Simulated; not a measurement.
# Li6MgBr8 (Fm-3m): H_i (antibonding, by Br), q = −1, part 2 of 2

Wanted: the geometry of H_i (antibonding, by Br) at charge −1 in Li6MgBr8 (Fm-3m), and the states that it brings. We take a cell of 60 host atoms with 1 H put in.

Plane-wave PAW DFT, PBEsol; relaxation and single points of a defect supercell at fixed charge in a uniform background.

So far: The starting structure; Relaxing the atoms, PBEsol.

## 3. Levels and charges at this geometry

Level of this step: plane-wave PAW DFT, PBEsol; single point of a charged defect supercell on the structure relaxed with PBEsol.

The relaxed structure is kept and the sampling changed to a 2×2×2 shifted mesh. This run also reports how far each state near the gap is spread.

The sampling is now a 2×2×2 shifted mesh.

qm1.point/input.yaml reads:

```yaml
crystal:
  checkpoint: "../qm1.relax.run"
  host: checkpoint
total_charge: -1
basis:
  ecutwfc: 420
  xc_grid: 2
hamiltonian:
  xc: pbesol
kpoints:
  mp_grid: { grid: [2, 2, 2], shift: [0.5, 0.5, 0.5] }
scf:
  occupations: { method: fermi_dirac, width: 0.01 }
  max_iter: 80
output:
  forces: true
  eigenvalues: true
  charged_corrections:
    epsilon: 3.52
    static_epsilon: 11.03
    defect_position: [0.5, 0.5, 0.608986]
  eigenstates: { localisation: true }
  populations: true
  band_densities: [{ bands: [v1, v1] }, { bands: [c1, c1] }]
  write_density: true
  write_potential: true
  volumetric_format: npy
  elf: true
checkpoint:
  read: "../qm1.relax.run"
  write: "../qm1.point.run"
  compress: false
  write_wavefunctions: false
  write_every: 100000
```

The run is started by

```bash
$ dft run input.yaml --threads 4 --pin off --max-ram 7536MiB --backend cpu --events-out ev --progress --plain --runs-dir out
```

Numbers of over 12 decimals in the logs are rounded to 6 here.

The log of the run:

```text
[...]
crystal.checkpoint: the structure is that of <dir>, a `relax` run, at its step 8: its result, under pbesol at a charge of -1 e; 61 atoms read, 0 with a starting moment; crystal.structure_sha256 for this input is
[...]
Crystal: 61 atoms, lattice volume = 1276.281 Å³
Basis set: ecut = 420 eV, 24885 PW (Γ), exchange–correlation on 150×150×150 points (8 copies of the dense FFT grid, shifted against one another)
Bands: 230, of which v1, the nominal top of the filled ones, is band 169 counted from 1 (168 counted from 0)
Symmetry: 1 space group operations
[...]
k-points: 4 of 8 (time reversal used)
[...]
Stability of the state it starts from, as read at its close in the unpolarized treatment: not read negative (Ritz values of 1 − χ₀K, real part plus size of imaginary part, from 1.1 to 1.3, by its mixing steps under no symmetry)
[...]
iter 1 solved again at ethr=4.94e-7 eV; its pass at ethr=3.10e-3 eV (dr2=1.67e-3 eV) is discarded
[...]
SCF iter   6: F=-100187.236002 eV  HF=-100187.236002 eV  |F-HF|=1.60e-9  |Δ(HF+E_count)|=   3.79e-8  Δρ=6.75e-7  dr2=9.77e-9  ethr=2.96e-11  ⟨swp⟩=28.8  Hψ=8481  notcnv=0
SCF 1 converged in 6 iterations: F = -100187.236002 eV  dr2 = 9.77e-9
[...]
SCF converged after 6 iterations
Free energy (F): -100187.236002 eV
[...]
Internal energy: -100187.236002 eV  (E = F + TS)
E sigma→0 (E₀):  -100187.236002 eV
Fermi energy:    7.135949 eV
[...]
--- Forces (eV/Å), atoms counted from 1 ---
  atom   1  Li     0.00248816    -0.00046865     0.00075138
  atom   2  Li     0.00237553     0.00073057    -0.00048554
  [... 4 atoms left out ...]
  atom   7  Li     0.00102781     0.00185722    -0.00114594
  [... 4 atoms left out ...]
  atom  12  Li    -0.00057576     0.00094439     0.00371707
  [... 3 atoms left out ...]
  atom  16  Li     0.00169764    -0.00086723     0.00316362
  [... 22 atoms left out ...]
  atom  39  Br    -0.02042758     0.00185068    -0.01650340
  [... 4 atoms left out ...]
  atom  44  Br    -0.00198411     0.02203443     0.01869149
  [... 1 atom left out ...]
  atom  46  Br     0.00004977    -0.01967517    -0.01341003
  [... 5 atoms left out ...]
  atom  52  Br     0.02381425     0.01796820    -0.00464040
  [... 7 atoms left out ...]
  atom  60  Br     0.02793883    -0.00039602     0.02267876
  atom  61  H     -0.00937764    -0.00853565     0.00167194
  max |Σ_I F_I| component: 5.68e-5 eV/Å
--- Charged-cell corrections in eV (Makov–Payne, q = -1.000 e, ε = 3.520 of the electrons, 11.030 with the ions) ---
[...]
E_corr1          = +0.535018  (monopole, q²α_M/2εL)
  F Makov-Payne    = n/a  (the rows are of the electrons' constant alone; dft place-levels tells what screens the charge)
[...]
--- Band table (eV) ---
[...]
[... further k-points left out ...]
--- Löwdin populations: 61 sites ---
  site symbol       q [e]
     0     Li      2.4001
     1     Li      2.3979
  [... 4 atoms left out ...]
     6     Li      2.3979
  [... 4 atoms left out ...]
    11     Li      2.3967
  [... 3 atoms left out ...]
    15     Li      2.3967
  [... 22 atoms left out ...]
    38     Br      7.5261
  [... 4 atoms left out ...]
    43     Br      7.5251
  [... 1 atom left out ...]
    45     Br      7.5260
  [... 5 atoms left out ...]
    51     Br      7.5259
  [... 7 atoms left out ...]
    59     Br      7.5250
    60      H      1.5693
  spilling = 0.007802 (of n_electrons = 338.000000)
--- Band densities, each state counted as filled ---
  window                                       electrons  max residual (eV)  cut levels
  bands: [v1, v1]                               2.000000             2.2e-9           0
  bands: [c1, c1]                               2.000000             3.2e-4           0
```

It took 1.8 min on 4 threads of Arm Neoverse V1, shared host; peak memory 5.1 GiB.

The column dr2 measures how far the density is from self-consistency, as an energy; F and HF (Harris–Foulkes) agree once it is small.

Under PBEsol at a 2×2×2 shifted mesh the largest force component on this structure is 0.03 eV/Å.

States next to the filling edge at the first k-point, on the run's own zero (eigenstates.tsv). The participation number counts the atoms that a state is spread over, of 61; bands count from 0.

| spin | band | energy (eV) | occupation | participation | largest share on | share |
| --- | --- | --- | --- | --- | --- | --- |
| both | 163 | 2.248 | 2.00 | 31.0 | Br51 | 0.04 |
| both | 164 | 2.256 | 2.00 | 30.7 | Br46 | 0.06 |
| both | 165 | 2.257 | 2.00 | 30.8 | Br56 | 0.06 |
| both | 166 | 2.338 | 2.00 | 35.5 | Br41 | 0.04 |
| both | 167 | 2.338 | 2.00 | 35.5 | Br42 | 0.04 |
| both | 168 | 6.418 | 2.00 | 2.3 | H61 | 0.65 |
| both | 169 | 7.854 | 0.00 | 45.8 | Mg25 | 0.07 |
| both | 170 | 8.096 | 0.00 | 58.0 | Li10 | 0.02 |
| both | 171 | 8.289 | 0.00 | 20.4 | Mg25 | 0.18 |
| both | 172 | 8.596 | 0.00 | 59.7 | Br36 | 0.02 |
| both | 173 | 8.618 | 0.00 | 28.3 | Mg26 | 0.12 |

Under PBEsol at the first k-point of a 2×2×2 shifted mesh, the highest filled state is spread over 2 of 61 atoms, and the lowest empty one, 1.44 eV above it, is spread over 46 of 61 atoms.

Valence electrons by atom (Löwdin), nearest atoms first, with the excess over far atoms of the same element, which can also hold differences between inequivalent host sites (the log counts sites from 0):

| atom | distance from the centre (Å) | electrons | excess |
| --- | --- | --- | --- |
| H61 | 1.15 | 1.569 | - |
| Br52 | 1.67 | 7.526 | -0.040 |
| Br46 | 3.04 | 7.526 | -0.040 |
| Br39 | 3.04 | 7.526 | -0.040 |
| Li12 | 3.04 | 2.397 | -0.003 |
| Li16 | 3.05 | 2.397 | -0.003 |
| Br60 | 3.07 | 7.525 | -0.041 |
| Br44 | 3.08 | 7.525 | -0.041 |

Smooth density of the highest filled band in the ac plane at fractional y = 0.500, through the centre, with atoms of Li and Mg and Br and H within 0.45 Å of it.

Ten steps, logarithmic in the rise over the least value, from '_' (0.00 × 1e-1 Å⁻³) to '@' (9.65 × 1e-1 Å⁻³), each cell a mean:
```
____________________________________________________________
__________________________..........________________________
__________________________....::....________________________
__________________________........__________________________
______________________________..____________________________
__________________________..____..__________________________
__________________________..........________________________
____________________________________________________________
________________________......::....________________________
______________________..::--======--::______________________
____......______..____..--++####**++--..__....____........__
..__........____....__::==**@@@@%%**--..__....__....::....__
____........____....__::==**%%%%##++--..__....____........__
____....________..____..--==++**++==::..____..______......__
________________________..::----::::..______________________
____________________________________________________________
____________________________......__________________________
__________________________..........________________________
____________________________________________________________
____________________________......__________________________
__________________________....::....________________________
__________________________..........________________________
____________________________......__________________________
______________________________..____________________________
```
Columns run along a (10.8 Å), rows up along c (10.8 Å). Atoms in or near the plane, at fractional coordinates: Li at (0.25, 0.75), Li at (0.75, 0.25), Li at (0.25, 0.26), Li at (0.74, 0.75), Mg at (0.00, 0.50), Mg at (0.50, 0.00), Br at (0.25, 0.00), Br at (0.76, 0.50), Br at (0.24, 0.50), Br at (0.75, 0.00), Br at (0.00, 0.25), Br at (0.50, 0.76), Br at (0.00, 0.75), Br at (0.50, 0.24) and more.

Smooth density of the lowest empty band in the ac plane at fractional y = 0.500, through the centre, with atoms of Li and Mg and Br and H within 0.45 Å of it.

Ten steps, logarithmic in the rise over the least value, from '_' (0.02 × 1e-2 Å⁻³) to '@' (7.76 × 1e-2 Å⁻³), each cell a mean:
```
::::::..__..----==--....::::::::::--::..::==------__..::::::
::::::::..__..::::..__..::::......::::..__::--::____..::::::
......::....__________..____....____....__________....::....
..____..::::..........____::==++--..__..........::::....____
----..__..::..........__..==++++++::__..........::::..__::--
::--::__......--::........::::..::::__......--......__..----
--==::__......::................____........::......__..--==
--::____................______________..............____..--
..........____........____........______........____........
--::::..____........____..::====--::..____......______..::--
::::::__..====::..____..--++####**==::..____..--==--__..::::
--....__--++++....__..::==**@@@@%%++--..__..__::**++::__..::
--::..__::++++::..____..--**%%%%##++--..__....--++==......::
----::..__::--::..______::==++++++--..______..::--..__..::::
::::::..________......____..::::::..____......________..::::
....__..................____......____................____..
==--::__..................____..____................____--==
::----____....--::......__....__............--::....__..----
----::__..............__..--======::__......::......____::--
::..____..::..........____--++**++::__..........::::..____::
____..........____......____::::::____......__......::....__
::::::::..____....____..::....__........____..____....::::::
::::::..____----==--....::::....::::::..::--==--::__..::::::
::::::..__::--::--==....--::----::--::..--==::----....::::::
```
Columns run along a (10.8 Å), rows up along c (10.8 Å). Atoms in or near the plane, at fractional coordinates: Li at (0.25, 0.75), Li at (0.75, 0.25), Li at (0.25, 0.26), Li at (0.74, 0.75), Mg at (0.00, 0.50), Mg at (0.50, 0.00), Br at (0.25, 0.00), Br at (0.76, 0.50), Br at (0.24, 0.50), Br at (0.75, 0.00), Br at (0.00, 0.25), Br at (0.50, 0.76), Br at (0.00, 0.75), Br at (0.50, 0.24) and more.

Valence density in the ac plane at fractional y = 0.500, through the centre, with atoms of Li and Mg and Br and H within 0.45 Å of it. It is the smooth field of the valence electrons, not physical close to the nuclei.

Ten steps, logarithmic in the rise over the least value, from '_' (0 e/Å³) to '@' (21 e/Å³), each cell a mean:
```
________..----------::....--##%%++....::----------::..______
__________::------::....__..::::..____..::------::..________
____________........______..........____..........__________
::::..__________________..::------::..________________....::
----::..____..--::____..::----------..____..::..____..::----
::----::____--##**::__..::--::::----::____==##++..__..::----
------..____::**++..__..::----------..____==**++____..::----
----::..________________..::::--::..________..________..::--
::....______......__________......__________....________..::
..______....::::::..____________________..::::::::..______..
**--....::----------..____....::..____..::--------::......++
@@##::..::----::----::..__..----::..__..::--::::----::..==%%
%%**....::----------::____..::::::..__..::----------::..--##
::..____..::------::..______......______..::------::..____::
....______..........______________________..........____....
--::....__________________..::::....__________________..::::
------..____..----______..--------::..____..--::____..::----
..----::..__--##**--__..::----::----::____==##**..__..::----
------::____::++==..__..::----::----::____--++==____..::----
----::..________________..--------::..________________..::--
....__________....______....::::::..________....________....
__________..::::::::..______......____....::::::::..________
________..::--------::..__..++**--......::--------::________
________..----::::----....==@@@@##....::----::::--::..______
```
Columns run along a (10.8 Å), rows up along c (10.8 Å). Atoms in or near the plane, at fractional coordinates: Li at (0.25, 0.75), Li at (0.75, 0.25), Li at (0.25, 0.26), Li at (0.74, 0.75), Mg at (0.00, 0.50), Mg at (0.50, 0.00), Br at (0.25, 0.00), Br at (0.76, 0.50), Br at (0.24, 0.50), Br at (0.75, 0.00), Br at (0.00, 0.25), Br at (0.50, 0.76), Br at (0.00, 0.75), Br at (0.50, 0.24) and more.

From the caveats of place-levels on the PBEsol run of this state at a 2×2×2 shifted mesh, each cut to its opening words:

- charge −1: its displacements don't fall off away from the defect: farther atoms stand 0.027 Å off the host's places

## 4. Outcome

```yaml
charge: −1
total_moment: none, the run has no spin polarisation
energy_gained_in_the_first_finished_relaxation_of_this_state_as_set_up: 1.67 eV, from the start as set up
largest_displacement_from_the_places_given_at_the_start: 1.15 Å
neighbours_of_h61: Br 2.81, Br 2.81, Br 2.82, Br 2.83, Br 2.84, Br 2.84 Å
correction_by_place_levels_image_charge_and_alignment_pbesol: 0.16 eV
highest_filled_state_at_the_first_k_point: spread over 2 of 61 atoms
lowest_empty_state_at_the_first_k_point: 1.44 eV above it, spread over 46 of 61 atoms
```

In words: At charge −1 the cell relaxes by 1.67 eV from its start (a figure that depends in part on that start) in its first finished relaxation; after the last one (PBEsol) atoms stand up to 1.15 Å from the places given at the start; at the first k-point the highest filled state is spread over 2 of 61 atoms and the lowest empty one lies 1.44 eV above it. place-levels (PBEsol) holds charge −1 at 0 μB, and puts (0/−1) at 4.05 eV above the valence top, with a gap of 4.68 eV. The energy fell by 1.670 eV from the randomly displaced start; against the sites as typed, H61 ends farthest off, by 1.15 Å, once the mean shift is taken out. H61 ends 1.15 Å from where it was put, so the defect's name tells the start alone. Against a neutral run at the same places, place-levels reads the difference in charge as narrow (1.20 Å where it is widest against the cell, wide from 1.88 Å); the carrier so read can be that of either run. Limits: PBEsol makes the gap too small and tends to spread out bound carriers.

[Logs are printed without paths, hosts, clocks, repeated set-up lines and the standing remarks that a program may print on its own settings, such as how far it seeks lower states.]

[Hosts, paths, dates, database ids (printed as entryN), source tags and the programs' standing remarks are cut or masked in the printed files.]

[A defect's name tells the site on which it was built; relaxed atoms can leave that site.]

[For some hosts the program warned that the k-mesh of the response run may be too coarse for force constants and the static dielectric constant; such warnings are not shown here.]
